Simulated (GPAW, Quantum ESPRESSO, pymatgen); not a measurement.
# MnSi (Brownleeite): is the PBE cell converged?, part 2 of 2

A determination of MnSi (Brownleeite) (doi:10.1017/S0885715600017504, 1991; from the Crystallography Open Database) has the symmetry P2_13 by its coordinates and, in the standard setting, a = 4.5559 Å; the temperature isn't stated. Of 2 other database entries left by a screen for date, conditions and known doubts (one for each paper, copies merged, outliers from papers on other subjects dropped), 2 agree within 0.3 % on the edges; their volumes differ by -0.5 to +0.1 %. An edge of 4.5598 Å at 298 K is reported in arxiv:cond-mat/0702460. The calculations give a static lattice, without the thermal and zero-point expansion that the measured cell holds, so a cell somewhat smaller than measured can be the better one. Before PBE is judged against this, how far do numerical settings move its result?

Plane-wave DFT relaxations.

So far. Step 3 (PBE, k-mesh 4×4×4): PBE, k-mesh 4×4×4: volume error -2.5 %, against -2.5 % for PBE; the edges move by 0.01 % at most. Step 4 (PBE, cutoff 735 eV): PBE, cutoff 735 eV: volume error -2.5 %, against -2.5 % for PBE; the edges move by 0.01 % at most.

### 5. PBE, k-mesh 5×5×5

Level of this step: DFT, PBE, plane waves, GBRV 1.5 ultrasoft potentials, scalar-relativistic, ferromagnetic start, cell and ions relaxed at zero pressure, no thermal or zero-point expansion (Quantum ESPRESSO).

This run takes the base input with another k-mesh, to see whether the cell has converged in Brillouin-zone sampling.

Input file pw.in:

```
&control
  calculation = 'vc-relax'
  pseudo_dir = './'
  outdir = './tmp'
  disk_io = 'none'
  tstress = .true.
  tprnfor = .true.
  forc_conv_thr = 3.89e-04
  etot_conv_thr = 1.0e-4
  nstep = 60
/
&system
  ibrav = 0
  nat = 8
  ntyp = 2
  ecutwfc = 40
  ecutrho = 240
  occupations = 'smearing'
  smearing = 'fd'
  degauss = 0.00367
  nspin = 2
  starting_magnetization(1) = 0.60
/
&electrons
  conv_thr = 4.0e-08
  mixing_beta = 0.4
  electron_maxstep = 120
/
&ions
/
&cell
  press_conv_thr = 0.15
/
ATOMIC_SPECIES
  Mn 54.938 mn_pbe_v1.5.uspp.F.UPF
  Si 28.085 si_pbe_v1.uspp.F.UPF
CELL_PARAMETERS angstrom
  4.55590000 0.00000000 0.00000000
  0.00000000 4.55590000 0.00000000
  0.00000000 0.00000000 4.55590000
ATOMIC_POSITIONS crystal
  Mn 0.13950000 0.13950000 0.13950000
  Mn 0.36050000 0.86050000 0.63950000
  Mn 0.63950000 0.36050000 0.86050000
  Mn 0.86050000 0.63950000 0.36050000
  Si 0.84740000 0.84740000 0.84740000
  Si 0.65260000 0.15260000 0.34740000
  Si 0.34740000 0.65260000 0.15260000
  Si 0.15260000 0.34740000 0.65260000
K_POINTS automatic
  5 5 5 0 0 0
```

On the command line:

```console
$ OMP_NUM_THREADS=1 mpirun -n 8 pw.x -nk 8 -in pw.in > pw.x.log
```

Log:

```text
[banner, memory and clock lines left out]
Program PWSCF v.7.5 starts

          URL

     Message from routine setup:
     using ibrav=0 with symmetry is DISCOURAGED, use correct ibrav instead

     G-vector sticks info

     bravais-lattice index     =            0
     lattice parameter (alat)  =       8.6094  a.u.
     unit-cell volume          =     638.1447 (a.u.)^3
     number of atoms/cell      =            8
[...]
Computing stress (Cartesian axis) and pressure

          total   stress  (Ry/bohr**3)                   (kbar)     P=        0.66
[...]
0.00000000   0.00000445   0.00000000            0.00        0.66        0.00
   0.00000000   0.00000000   0.00000445            0.00        0.00        0.66

     Message from routine punch:
     Nothing written, as per user request (disk_io='none')

     [... timings left out ...]
[key lines of the parts left out:]
!    total energy              =    -883.49160731 Ry
total magnetization       =     3.86 Bohr mag/cell
the Fermi energy is    15.9853 ev
convergence has been achieved in  17 iterations
```

It took 72 s on 8 MPI ranks of Arm Neoverse V2, shared host; peak memory 0.88 GiB.

Conventional cell: a = 4.5164 Å (-0.87 %); volume 11.516 Å³ an atom; total moment 3.86 μB a primitive cell.

PBE, k-mesh 5×5×5: volume error -2.6 %, against -2.5 % for PBE; the edges move by 0.02 % at most.

### 6. PBE (QE, PseudoDojo)

Quantum ESPRESSO runs PBE again with another set of potentials, PseudoDojo 0.4.1 norm-conserving, and a cutoff of 1143 eV that wasn't tested.

pw.in: that of step 5 with these lines changed.

```diff
@@ -15,4 +15,4 @@
   ntyp = 2
-  ecutwfc = 40
-  ecutrho = 240
+  ecutwfc = 84
+  ecutrho = 336
   occupations = 'smearing'
@@ -34,4 +34,4 @@
 ATOMIC_SPECIES
-  Mn 54.938 mn_pbe_v1.5.uspp.F.UPF
-  Si 28.085 si_pbe_v1.uspp.F.UPF
+  Mn 54.938 Mn.upf
+  Si 28.085 Si.upf
 CELL_PARAMETERS angstrom
@@ -50,2 +50,2 @@
 K_POINTS automatic
-  5 5 5 0 0 0
+  7 7 7 0 0 0
```

Log:

```text
[banner, memory and clock lines left out]
Program PWSCF v.7.5 starts

          URL

     Message from routine setup:
     using ibrav=0 with symmetry is DISCOURAGED, use correct ibrav instead

     G-vector sticks info

     bravais-lattice index     =            0
     lattice parameter (alat)  =       8.6094  a.u.
     unit-cell volume          =     638.1447 (a.u.)^3
     number of atoms/cell      =            8
[...]
Computing stress (Cartesian axis) and pressure

          total   stress  (Ry/bohr**3)                   (kbar)     P=       -4.69
[...]
0.00000000  -0.00003187   0.00000000            0.00       -4.69        0.00
   0.00000000   0.00000000  -0.00003187            0.00        0.00       -4.69

     Message from routine punch:
     Nothing written, as per user request (disk_io='none')

     [... timings left out ...]
[key lines of the parts left out:]
!    total energy              =    -905.45078140 Ry
total magnetization       =     3.98 Bohr mag/cell
the Fermi energy is    16.2089 ev
convergence has been achieved in  15 iterations
```

Elapsed: 6.5 min, on 8 MPI ranks; peak memory 1.4 GiB; 52 min of CPU time.

Conventional cell: a = 4.5125 Å (-0.95 %); volume 11.486 Å³ an atom; total moment 3.98 μB a primitive cell.

The last calculation, on a fresh basis, leaves -0.47 GPa. That residue limits the comparison, and a cutoff test may show a larger error.

PBE (QE, PseudoDojo): volume error -2.8 %, against -2.5 % for PBE; the edges move by 0.11 % at most.

### 7. Side by side

```csv
run,Δa (%),ΔV (%),largest atom shift from the start (Å),wall time
PBE,-0.84,-2.5,0.023,2.4 min
"PBE, k-mesh 4×4×4",-0.83,-2.5,0.023,72 s
"PBE, cutoff 735 eV",-0.84,-2.5,0.024,4.1 min
"PBE, k-mesh 5×5×5",-0.87,-2.6,0.024,72 s
"PBE (QE, PseudoDojo)",-0.95,-2.8,0.022,6.5 min
```

Shifts are changes of fractional coordinates times the final cell. Quantum ESPRESSO times are on 8 MPI ranks of Arm Neoverse V2, shared host.

### 8. Outcome

| Item | Value |
| --- | --- |
| measured volume | 11.820 Å³ an atom |
| PBE, base settings | 11.525 Å³ an atom (-2.5 %) |
| range over the runs of the table | -2.8 to -2.5 % |

**Reading.** Among the runs of the table, settings and potentials move the PBE volume by 0.3 points at most (PBE (QE, PseudoDojo)) and single edges by 0.11 %, against a volume error of -2.5 % in the base run. A higher cutoff moves no edge by more than 0.01 %; the mesh wasn't tightened in the runs shown. With other potentials the volume differs by -0.3 points (PBE (QE, PseudoDojo)); their own cutoffs and meshes weren't tested, so this compares set-ups and not programs. Thermal and zero-point motion add to the measured volume, from a few tenths of a percent in stiff or open networks to a few percent in soft salts, soft metals and crystals of the lightest elements. A static lattice lacks it, so the fair target lies below the measured volume, by an amount that wasn't calculated. The other entries differ from the reference by up to 0.5 % in volume. All magnetic runs start ferromagnetic and no other order was tried. Where the real compound is an antiferromagnet or a paramagnet, as most 3d oxides, halides and chalcogenides are, the errors mix the functional with the wrong order and are no fair test of it. The series held 12 more runs that this account leaves out, of which 2 used unsound settings on purpose and 3 others didn't finish. Their results may lie outside the ranges given here.

[Logs are printed without paths, hosts, clocks, repeated set-up lines and the standing remarks that a program may print on its own settings, such as how far it seeks lower states.]

[Hosts, paths, dates, database ids (printed as entryN), source tags and the programs' standing remarks are cut or masked in the printed files.]

[Quantum ESPRESSO's closing line is left out.]
